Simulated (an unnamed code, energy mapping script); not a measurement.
**EuGe3Rh: energy mapping under LDA+U (6 eV)**

How strongly do the moments of EuGe3Rh couple under LDA+U (6 eV)? The plan is to run several orders and fit a Heisenberg model.

Main program and level: unnamed code; LDA with U = 6 eV on Eu f, ortho-atomic projectors; plane waves, U on orthogonalised atomic orbitals unless named otherwise, collinear spin, no spin–orbit coupling.

## Step 1: Starting point

Symmetry: I4mm, No. 107, tetragonal system. The conventional cell has a = 4.410 Å, b = 4.410 Å, c = 10.070 Å, α = 90.00°, β = 90.00°, γ = 90.00°. Nearest to Eu lie 12 Ge at 3.23 to 3.41 Å and 5 Rh at 3.48 to 3.49 Å. Nearest to Ge lie 2 Rh at 2.44 Å and 6 Ge at 2.72 to 3.12 Å and 4 Eu at 3.29 to 3.41 Å. Ge has 1 Rh at 2.39 Å and 4 Ge at 2.72 Å and 4 Eu at 3.23 Å nearest. Nearest to Rh lie 5 Ge at 2.39 to 2.44 Å and 5 Eu at 3.48 to 3.49 Å. Farther neighbours are not listed.

As a file:

```cif
data_structure
_symmetry_space_group_name_H-M 'P 1'
_symmetry_Int_Tables_number 1
_cell_length_a 5.9224
_cell_length_b 5.9224
_cell_length_c 5.9224
_cell_angle_alpha 136.285
_cell_angle_beta 136.285
_cell_angle_gamma 63.541
_cell_volume 97.91
loop_
_atom_site_label
_atom_site_type_symbol
_atom_site_fract_x
_atom_site_fract_y
_atom_site_fract_z
_atom_site_occupancy
Eu1 Eu 0.00196 0.00196 0.00000 1
Ge2 Ge 0.24427 0.74427 0.50000 1
Ge3 Ge 0.74427 0.24427 0.50000 1
Ge4 Ge 0.58654 0.58654 0.00000 1
Rh5 Rh 0.34877 0.34877 0.00000 1
```

The cell comes from a database of computed structures, and need not be the one that the compound takes in experiment.

The U corrects the self-interaction that lets semilocal functionals spread d and f electrons too far. Its value here is typed, not computed.

## Step 2: Order 1: parallel, cell A of 10 atoms

Each cell gets its own parallel run on the same mesh, so that most of the mesh error cancels in the differences.

Contents of input.yaml:

```yaml
crystal:
  lattice:
    - [4.40983394, 0.0, 0.0]
    - [2.20491697, -2.20491697, -5.03500191]
    - [2.20491697, 6.61475091, -5.03500191]
  atoms:
    - { symbol: Eu, position: [0.00195683, 0.997064755, 0.999021585], spin: 7.0 }
    - { symbol: Eu, position: [0.00195683, 0.497064755, 0.499021585], spin: 7.0 }
    - { symbol: Ge, position: [0.74426867, 0.633596995, 0.877865665] }
    - { symbol: Ge, position: [0.74426867, 0.133596995, 0.377865665] }
    - { symbol: Ge, position: [0.24426867, 0.383596995, 0.127865665] }
    - { symbol: Ge, position: [0.24426867, 0.883596995, 0.627865665] }
    - { symbol: Ge, position: [0.58653914, 0.12019129, 0.70673043] }
    - { symbol: Ge, position: [0.58653914, 0.62019129, 0.20673043] }
    - { symbol: Rh, position: [0.3487667, 0.47684995, 0.82561665] }
    - { symbol: Rh, position: [0.3487667, 0.97684995, 0.32561665] }
magnetization:
  spin_polarized: true
kpoints:
  mp_grid: { grid: [11, 11, 11] }
hamiltonian:
  xc: lda
  hubbard:
    sites:
      - { species: Eu, l: f, u_eff: 6.0 }
      - { site: 0, l: f, u_eff: 6.0, starting_ns: [{ spin: up, occupation_matrix: eu1_major }, { spin: down, occupation_matrix: eu1_minor }] }
      - { site: 1, l: f, u_eff: 6.0, starting_ns: [{ spin: up, occupation_matrix: eu1_major }, { spin: down, occupation_matrix: eu1_minor }] }
    projectors: ortho-atomic
    occupation_matrices:
      eu1_major:
        matrix:
          - [0.987, 0.0, 0.0, 0.0, 0.0, 0.0, 0.0]
          - [0.0, 0.991, 0.0, 0.0, 0.0, -0.003, 0.0]
          - [0.0, 0.0, 0.991, 0.0, 0.0, 0.0, 0.003]
          - [0.0, 0.0, 0.0, 0.991, 0.0, 0.0, 0.0]
          - [0.0, 0.0, 0.0, 0.0, 0.986, 0.0, 0.0]
          - [0.0, -0.003, 0.0, 0.0, 0.0, 0.99, 0.0]
          - [0.0, 0.0, 0.003, 0.0, 0.0, 0.0, 0.99]
      eu1_minor:
        matrix:
          - [0.002, 0.0, 0.0, 0.0, 0.0, 0.0, 0.0]
          - [0.0, 0.001, 0.0, 0.0, 0.0, 0.0, 0.0]
          - [0.0, 0.0, 0.001, 0.0, 0.0, 0.0, 0.0]
          - [0.0, 0.0, 0.0, 0.002, 0.0, 0.0, 0.0]
          - [0.0, 0.0, 0.0, 0.0, 0.002, 0.0, 0.0]
          - [0.0, 0.0, 0.0, 0.0, 0.0, 0.001, 0.0]
          - [0.0, 0.0, 0.0, 0.0, 0.0, 0.0, 0.001]
scf:
  occupations: { method: fermi_dirac, width: 0.1 }
output:
  eigenvalues: true
```

Started as:

```bash
$ dft run input.yaml --threads 8 --pin off --max-ram 61440MiB --backend cuda --events-out ev --progress --plain --runs-dir out --max-vram 78GiB
```

Numbers of over 12 decimals in the logs are rounded to 6 here.

The program printed:

```text
Engine: dft, aarch64-unknown-linux-gnu
Pseudopotentials: kind: paw
Pseudopotential: Eu, paw, valence charge 17, recommended cutoff 420 eV (normal), Eu.paw
Pseudopotential: Ge, paw, valence charge 14, recommended cutoff 420 eV (normal), Ge.paw
Pseudopotential: Rh, paw, valence charge 17, recommended cutoff 420 eV (normal), Rh.paw
Functional definition: SPW92
  exchange = slater_x
  correlation = pw_c
[...]
Crystal: 10 atoms, lattice volume = 195.828 Å³
Basis set: ecut = 420 eV, 3837 PW (Γ)
Bands: 100, of which v1, the nominal top of the filled ones, is band 76 counted from 1 (75 counted from 0)
Symmetry: 4 space group operations
Space group: I4mm (ITA 107), of the structure as read, at distance tolerance 5.8e-5 Å
Magnetic group: BNS 107.227 (UNI 887), of the structure as read, at distance tolerance 5.8e-5 Å
k-points: 366 of 1331 (time reversal used)
Non-local potential: Eu, projectors of the file, l = 0: 3, l = 1: 2, l = 2: 2, l = 3: 3
Non-local potential: Ge, projectors of the file, l = 0: 2, l = 1: 2, l = 2: 3, l = 3: 1
Non-local potential: Rh, projectors of the file, l = 0: 3, l = 1: 2, l = 2: 2, l = 3: 1
PAW form: soft (Blöchl's): semilocal exchange-correlation on the pseudo side does not see the compensation charge
PAW frozen core: Eu, regenerated for the run's functional, and the local potential with it (the file was generated under x = pbe(κ = 0.804, μ = 0.219515), c = pbe(β = 0.066725))
PAW frozen core: Ge, regenerated for the run's functional, and the local potential with it (the file was generated under x = pbe(κ = 0.804, μ = 0.219515), c = pbe(β = 0.066725))
PAW frozen core: Rh, regenerated for the run's functional, and the local potential with it (the file was generated under x = pbe(κ = 0.804, μ = 0.219515), c = pbe(β = 0.066725))
PAW one-centre angular grid: Eu, 590 points (default); XC on 64 Gauss nodes
PAW one-centre angular grid: Ge, 590 points (default); XC on 64 Gauss nodes
PAW one-centre angular grid: Rh, 590 points (default); XC on 64 Gauss nodes
Initial density: superposition of atomic densities (chi_scale 0.1, normalization cell)
Starting moments: Σ|m| = 14 μB on 2 of 10 sites
Initial wavefunctions: pseudopotential atomic-orbital guess
[...]
Functional: x = slater, c = lda
SCF iter   1: F=—  HF=-54987.251622 eV  |F-HF|=—  |Δ(HF+E_count)|=         —  Δρ=2.11e-1 (↑2.11e-1 ↓1.58e-1)  dr2=1.30e1  dr2_m=5.97e1  M=14.468 μB ∫|m|=14.913 μB  β_m=1.00  ethr=3.10e-3  ⟨swp⟩=6.0  Hψ=240346  notcnv=0  defer=104
preconditioner: auto → Kerker (q_TF=auto, 2.615 Å⁻¹)  [metal: Δε(μ)=0.000 eV  Ē_g=18.123 eV  σ=0.100 eV  W_gap=0.00  n_scr=60 (ndim 8)  ℏωp=30.5 eV  f_vac=0.000  D(μ)=3.75/eV (n_scr^D=24)]
spin=Collinear: Kerker preconditioning applied to the charge; magnetization (m = ρ↑ − ρ↓) channel mixes plain (no charge-response kernel on spin).
SCF iter   2: F=—  HF=-54972.334544 eV  |F-HF|=—  |Δ(HF+E_count)|=    1.49e1  Δρ=3.87e-2 (↑3.87e-2 ↓1.76e-2)  dr2=2.17e0  dr2_m=1.07e0  M=14.126 μB ∫|m|=14.529 μB  β_m=1.00  ethr=3.10e-3  ⟨swp⟩=3.0  Hψ=176380  notcnv=0  defer=6876
[...]
SCF iter   9: F=—  HF=-54988.902735 eV  |F-HF|=—  |Δ(HF+E_count)|=   1.00e-1  Δρ=8.97e-4 (↑8.97e-4 ↓5.23e-4)  dr2=6.32e-4  dr2_m=8.60e-4  M=13.961 μB ∫|m|=14.243 μB  β_m=0.30  ethr=3.36e-7  ⟨swp⟩=2.6  Hψ=124397  notcnv=0  defer=7100
Mixer restart at iter 9: flushing history
spin-set hold released at iteration 9 (settled: charge residual and site-moment steps within their bounds): the magnetisation degrees of freedom join the quasi-Newton model from the next iteration; the mixer history was flushed
SCF iter  10: F=—  HF=-54988.953009 eV  |F-HF|=—  |Δ(HF+E_count)|=   5.03e-2  Δρ=5.47e-4 (↑4.49e-4 ↓5.47e-4)  dr2=9.18e-5  dr2_m=4.20e-4  M=13.965 μB ∫|m|=14.246 μB  β_m=0.65  ethr=3.36e-7  ⟨swp⟩=2.1  Hψ=116163  notcnv=0  defer=7097
SCF iter  11: F=—  HF=-54989.004684 eV  |F-HF|=—  |Δ(HF+E_count)|=   5.17e-2  Δρ=1.42e-3 (↑1.42e-3 ↓2.27e-4)  dr2=2.77e-3  dr2_m=1.15e-3  M=13.958 μB ∫|m|=14.235 μB  β_m=0.49  ethr=6.04e-8  ⟨swp⟩=3.4  Hψ=184776  notcnv=0  defer=7094
[...]
SCF 1 converged in 16 iterations: F = -54989.003461 eV  dr2 = 2.32e-8
[...]
SCF converged after 16 iterations
[...]
--- Specified on-site occupations, and those of the state reported ---
  electrons in the specified blocks: 13.8720 specified, 13.8743 found
  site 0 (l=f) ↓: largest change of an orbital's occupation 0.0007; electrons 0.0100 specified, 0.0110 found; spectral distance 0.0010
  site 1 (l=f) ↓: largest change of an orbital's occupation 0.0007; electrons 0.0100 specified, 0.0110 found; spectral distance 0.0010
  site 1 (l=f) ↑: largest change of an orbital's occupation 0.0004; electrons 6.9260 specified, 6.9261 found; spectral distance 0.0005
  site 0 (l=f) ↑: largest change of an orbital's occupation 0.0004; electrons 6.9260 specified, 6.9261 found; spectral distance 0.0005
--- Band table (eV; the first three rows and the last of 732) ---
  k-point 0 ↑: bands = ["-65.1802", "-65.1801", "-33.1903", "-33.1899", "-33.1860", "-33.1843", "-33.1842", "-33.1842", "-27.0337", "-27.0310", "-11.5547", "-11.5509", "-11.5442", "-11.5391", "-11.5325", "-11.5310", "-11.5307", "-11.5190", "-11.5168", "-11.5025", "-11.4883", "-11.4592", "-11.4524", "-11.4480", "-11.4452", "-11.4421", "-11.4357", "-11.4316", "-11.4184", "-11.4180", "-11.4166", "-11.4081", "-11.4023",  [...]
  k-point 1 ↑: bands = ["-65.1802", "-65.1801", "-33.1903", "-33.1899", "-33.1859", "-33.1843", "-33.1842", "-33.1842", "-27.0337", "-27.0311", "-11.5548", "-11.5504", "-11.5456", "-11.5376", "-11.5326", "-11.5310", "-11.5303", "-11.5192", "-11.5170", "-11.5058", "-11.4849", "-11.4588", "-11.4522", "-11.4478", "-11.4455", "-11.4425", "-11.4363", "-11.4314", "-11.4186", "-11.4180", "-11.4177", "-11.4083", "-11.4016",  [...]
  k-point 2 ↑: bands = ["-65.1802", "-65.1802", "-33.1903", "-33.1900", "-33.1858", "-33.1844", "-33.1842", "-33.1842", "-27.0335", "-27.0312", "-11.5549", "-11.5490", "-11.5479", "-11.5347", "-11.5328", "-11.5308", "-11.5294", "-11.5196", "-11.5177", "-11.5119", "-11.4784", "-11.4576", "-11.4516", "-11.4472", "-11.4462", "-11.4437", "-11.4379", "-11.4311", "-11.4211", "-11.4192", "-11.4169", "-11.4087", "-11.4002",  [...]
  k-point 365 ↓: bands = ["-65.1981", "-65.1980", "-33.2087", "-33.2083", "-33.2040", "-33.2039", "-33.2039", "-33.2023", "-24.0810", "-24.0778", "-11.5506", "-11.5502", "-11.5489", "-11.5400", "-11.5396", "-11.5352", "-11.5221", "-11.5109", "-11.5073", "-11.4953", "-11.4946", "-11.4877", "-11.4787", "-11.4538", "-11.4471", "-11.4333", "-11.4210", "-11.4208", "-11.4197", "-11.4185", "-11.4173", "-11.4139", "-11.4108" [...]
Occupation matrices written to <dir>
```

The job ended after 25 s (1 × NVIDIA GB200 with 8 threads of Arm Neoverse V2, shared host; peak memory 3.8 GiB; 2.5 min of CPU time).

Spin moment in the sphere by atom:

```csv
atom,spin moment in the sphere (μB)
Eu1,6.89
Eu2,6.89
Ge3,-0.01
Ge4,-0.01
Ge5,-0.01
Ge6,-0.01
Ge7,-0.01
Ge8,-0.01
Rh9,-0.02
Rh10,-0.02
```

The run ends ferromagnetic.

## Step 3: Order 2: compensated +−, cell A of 10 atoms

This order reverses 2 of the 4 neighbours at 4.41 Å, 4 of the 8 neighbours at 5.92 Å and 4 of the 4 neighbours at 6.24 Å, counted for an average magnetic atom.

input.yaml, as its differences from that of step 2:

```diff
@@ -7,3 +7,3 @@
     - { symbol: Eu, position: [0.00195683, 0.997064755, 0.999021585], spin: 7.0 }
-    - { symbol: Eu, position: [0.00195683, 0.497064755, 0.499021585], spin: 7.0 }
+    - { symbol: Eu, position: [0.00195683, 0.497064755, 0.499021585], spin: -7.0 }
     - { symbol: Ge, position: [0.74426867, 0.633596995, 0.877865665] }
@@ -26,3 +26,3 @@
       - { site: 0, l: f, u_eff: 6.0, starting_ns: [{ spin: up, occupation_matrix: eu1_major }, { spin: down, occupation_matrix: eu1_minor }] }
-      - { site: 1, l: f, u_eff: 6.0, starting_ns: [{ spin: up, occupation_matrix: eu1_major }, { spin: down, occupation_matrix: eu1_minor }] }
+      - { site: 1, l: f, u_eff: 6.0, starting_ns: [{ spin: up, occupation_matrix: eu1_minor }, { spin: down, occupation_matrix: eu1_major }] }
     projectors: ortho-atomic
```

The program printed:

```text
[...]
Crystal: 10 atoms, lattice volume = 195.828 Å³
Basis set: ecut = 420 eV, 3837 PW (Γ)
Bands: 100, of which v1, the nominal top of the filled ones, is band 76 counted from 1 (75 counted from 0)
Symmetry: 2 space group operations
[...]
k-points: 366 of 1331 (time reversal used)
[...]
Starting moments: Σ|m| = 14 μB on 2 of 10 sites
Starting magnetic order: antiferromagnet; a translation exchanges its spin sublattices: spin-degenerate at every k-point
[...]
the translation (0, 0.5, 0.5) carries every atom to within crystal.symmetry.tolerance of an atom of its element with the starting moment reversed, but both spin channels are solved: the dense algebra is the device's
SCF iter   1: F=—  HF=-54987.320763 eV  |F-HF|=—  |Δ(HF+E_count)|=         —  Δρ=1.87e-1 (↑1.87e-1 ↓1.87e-1)  dr2=1.31e1  dr2_m=5.97e1  M=0.000 μB ∫|m|=14.903 μB  β_m=1.00  ethr=3.10e-3  ⟨swp⟩=5.3  Hψ=233192  notcnv=0  defer=3667
[...]
SCF iter   2: F=—  HF=-54972.327252 eV  |F-HF|=—  |Δ(HF+E_count)|=    1.50e1  Δρ=3.00e-2 (↑3.00e-2 ↓3.00e-2)  dr2=2.16e0  dr2_m=1.06e0  M=0.000 μB ∫|m|=14.508 μB  β_m=1.00  ethr=3.10e-3  ⟨swp⟩=3.0  Hψ=201234  notcnv=0  defer=8396
[...]
SCF iter   9: F=—  HF=-54988.907172 eV  |F-HF|=—  |Δ(HF+E_count)|=   9.97e-2  Δρ=7.60e-4 (↑7.60e-4 ↓7.60e-4)  dr2=7.33e-4  dr2_m=9.11e-4  M=-0.000 μB ∫|m|=14.241 μB  β_m=0.30  ethr=3.51e-7  ⟨swp⟩=3.0  Hψ=122338  notcnv=0  defer=8998
[...]
SCF iter  10: F=—  HF=-54988.957285 eV  |F-HF|=—  |Δ(HF+E_count)|=   5.01e-2  Δρ=4.95e-4 (↑4.95e-4 ↓4.95e-4)  dr2=9.16e-5  dr2_m=4.09e-4  M=0.000 μB ∫|m|=14.244 μB  β_m=0.65  ethr=3.51e-7  ⟨swp⟩=2.0  Hψ=114122  notcnv=0  defer=8998
[...]
SCF 1 converged in 16 iterations: F = -54989.007649 eV  dr2 = 2.87e-8
[...]
SCF converged after 16 iterations
[...]
--- Specified on-site occupations, and those of the state reported ---
  electrons in the specified blocks: 13.8720 specified, 13.8732 found
[...]
--- Band table (eV; the first three rows and the last of 732) ---
[...]
Occupation matrices written to <dir>
```

Wall time 24 s (1 × NVIDIA GB200 with 8 threads); peak memory 3.8 GiB.

Spin moment in the sphere by atom:

```csv
atom,spin moment in the sphere (μB)
Eu1,6.90
Eu2,-6.90
Ge3,0.00
Ge4,0.00
Ge5,0.00
Ge6,0.00
Ge7,0.00
Ge8,0.00
Rh9,0.00
Rh10,0.00
```

The run ends antiferromagnetic, 2.06 meV a magnetic atom below the parallel order of its cell (energies taken at zero occupation width, not the printed F).

## Step 4: Run 3 (parallel; cell B, 10 atoms)

The parallel order again, as the reference for this cell.

This run holds the same structure in another cell (b 5.922 → 4.410 Å, c 8.600 → 10.070 Å, α 72.1 → 90.0°, β 75.1 → 90.0°, γ 68.1 → 90.0°).

Contents of input.yaml:

```yaml
crystal:
  lattice:
    - [0.0, -4.40983394, 0.0]
    - [-4.40983394, 0.0, 0.0]
    - [0.0, 0.0, -10.07000382]
  atoms:
    - { symbol: Eu, position: [0.5, 0.5, 0.49804317], spin: 7.0 }
    - { symbol: Eu, position: [0.0, 0.0, 0.99804317], spin: 7.0 }
    - { symbol: Ge, position: [0.5, 0.0, 0.25573133] }
    - { symbol: Ge, position: [0.0, 0.5, 0.75573133] }
    - { symbol: Ge, position: [0.0, 0.5, 0.25573133] }
    - { symbol: Ge, position: [0.5, 0.0, 0.75573133] }
    - { symbol: Ge, position: [0.5, 0.5, 0.91346086] }
    - { symbol: Ge, position: [0.0, 0.0, 0.41346086] }
    - { symbol: Rh, position: [0.5, 0.5, 0.1512333] }
    - { symbol: Rh, position: [0.0, 0.0, 0.6512333] }
magnetization:
  spin_polarized: true
kpoints:
  mp_grid: { grid: [10, 10, 5] }
hamiltonian:
  xc: lda
  hubbard:
    sites:
      - { species: Eu, l: f, u_eff: 6.0 }
      - { site: 0, l: f, u_eff: 6.0, starting_ns: [{ spin: up, occupation_matrix: eu1_major }, { spin: down, occupation_matrix: eu1_minor }] }
      - { site: 1, l: f, u_eff: 6.0, starting_ns: [{ spin: up, occupation_matrix: eu1_major }, { spin: down, occupation_matrix: eu1_minor }] }
    projectors: ortho-atomic
    occupation_matrices:
      eu1_major:
        matrix:
          - [0.987, 0.0, 0.0, 0.0, 0.0, 0.0, 0.0]
          - [0.0, 0.991, 0.0, 0.0, 0.0, -0.003, 0.0]
          - [0.0, 0.0, 0.991, 0.0, 0.0, 0.0, 0.003]
          - [0.0, 0.0, 0.0, 0.991, 0.0, 0.0, 0.0]
          - [0.0, 0.0, 0.0, 0.0, 0.986, 0.0, 0.0]
          - [0.0, -0.003, 0.0, 0.0, 0.0, 0.99, 0.0]
          - [0.0, 0.0, 0.003, 0.0, 0.0, 0.0, 0.99]
      eu1_minor:
        matrix:
          - [0.002, 0.0, 0.0, 0.0, 0.0, 0.0, 0.0]
          - [0.0, 0.001, 0.0, 0.0, 0.0, 0.0, 0.0]
          - [0.0, 0.0, 0.001, 0.0, 0.0, 0.0, 0.0]
          - [0.0, 0.0, 0.0, 0.002, 0.0, 0.0, 0.0]
          - [0.0, 0.0, 0.0, 0.0, 0.002, 0.0, 0.0]
          - [0.0, 0.0, 0.0, 0.0, 0.0, 0.001, 0.0]
          - [0.0, 0.0, 0.0, 0.0, 0.0, 0.0, 0.001]
scf:
  occupations: { method: fermi_dirac, width: 0.1 }
output:
  eigenvalues: true
```

The program printed:

```text
[...]
Crystal: 10 atoms, lattice volume = 195.828 Å³
Basis set: ecut = 420 eV, 3865 PW (Γ)
Bands: 100, of which v1, the nominal top of the filled ones, is band 76 counted from 1 (75 counted from 0)
Symmetry: 16 space group operations
[...]
k-points: 63 of 500 (time reversal used)
[...]
Starting moments: Σ|m| = 14 μB on 2 of 10 sites
[...]
SCF 1 converged in 16 iterations: F = -54989.005278 eV  dr2 = 3.24e-8
[...]
SCF converged after 16 iterations
[...]
--- Specified on-site occupations, and those of the state reported ---
  electrons in the specified blocks: 13.8720 specified, 13.8744 found
[...]
--- Band table (eV; the first three rows and the last of 126) ---
[...]
Occupation matrices written to <dir>
```

Run time: 3.1 s. Hardware: 1 × NVIDIA GB200 with 8 threads; peak memory 1.6 GiB.

The run ends ferromagnetic. For each magnetic atom its energy differs from the parallel run of the first cell by -1.61 meV, an error that one common reference would have brought in.

## Step 5: Run 4 (compensated +−; cell B, 10 atoms)

This order reverses 0 of the 4 neighbours at 4.41 Å, 8 of the 8 neighbours at 5.92 Å and 0 of the 4 neighbours at 6.24 Å, counted for an average magnetic atom.

input.yaml, as its differences from that of step 4:

```diff
@@ -7,3 +7,3 @@
     - { symbol: Eu, position: [0.5, 0.5, 0.49804317], spin: 7.0 }
-    - { symbol: Eu, position: [0.0, 0.0, 0.99804317], spin: 7.0 }
+    - { symbol: Eu, position: [0.0, 0.0, 0.99804317], spin: -7.0 }
     - { symbol: Ge, position: [0.5, 0.0, 0.25573133] }
@@ -26,3 +26,3 @@
       - { site: 0, l: f, u_eff: 6.0, starting_ns: [{ spin: up, occupation_matrix: eu1_major }, { spin: down, occupation_matrix: eu1_minor }] }
-      - { site: 1, l: f, u_eff: 6.0, starting_ns: [{ spin: up, occupation_matrix: eu1_major }, { spin: down, occupation_matrix: eu1_minor }] }
+      - { site: 1, l: f, u_eff: 6.0, starting_ns: [{ spin: up, occupation_matrix: eu1_minor }, { spin: down, occupation_matrix: eu1_major }] }
     projectors: ortho-atomic
```

The program printed:

```text
[...]
Crystal: 10 atoms, lattice volume = 195.828 Å³
Basis set: ecut = 420 eV, 3865 PW (Γ)
Bands: 100, of which v1, the nominal top of the filled ones, is band 76 counted from 1 (75 counted from 0)
Symmetry: 8 space group operations
[...]
k-points: 63 of 500 (time reversal used)
[...]
Starting moments: Σ|m| = 14 μB on 2 of 10 sites
[...]
SCF 1 converged in 15 iterations: F = -54989.010006 eV  dr2 = 2.30e-8
[...]
SCF converged after 15 iterations
[...]
--- Specified on-site occupations, and those of the state reported ---
  electrons in the specified blocks: 13.8720 specified, 13.8734 found
[...]
--- Band table (eV; the first three rows and the last of 126) ---
[...]
Occupation matrices written to <dir>
```

The job ended after 2.9 s (1 × NVIDIA GB200 with 8 threads; peak memory 1.6 GiB; 8.3 s of CPU time).

The run ends antiferromagnetic, 2.37 meV a magnetic atom below the parallel order of its cell (energies taken at zero occupation width, not the printed F).

[end of part 1 of 3]

[Logs and program files are shortened in this print: banners, set-up blocks, solver, clock and traceback lines can be left out without a mark of their own.]

[Logs are printed without paths, hosts, clocks, repeated set-up lines and the standing remarks that a program may print on its own settings, such as how far it seeks lower states.]

[Hosts, paths, dates, database ids (printed as entryN), source tags and the programs' standing remarks are cut or masked in the printed files.]

[Where a cell is said to come from a database of computed structures, the database is the Materials Project.]
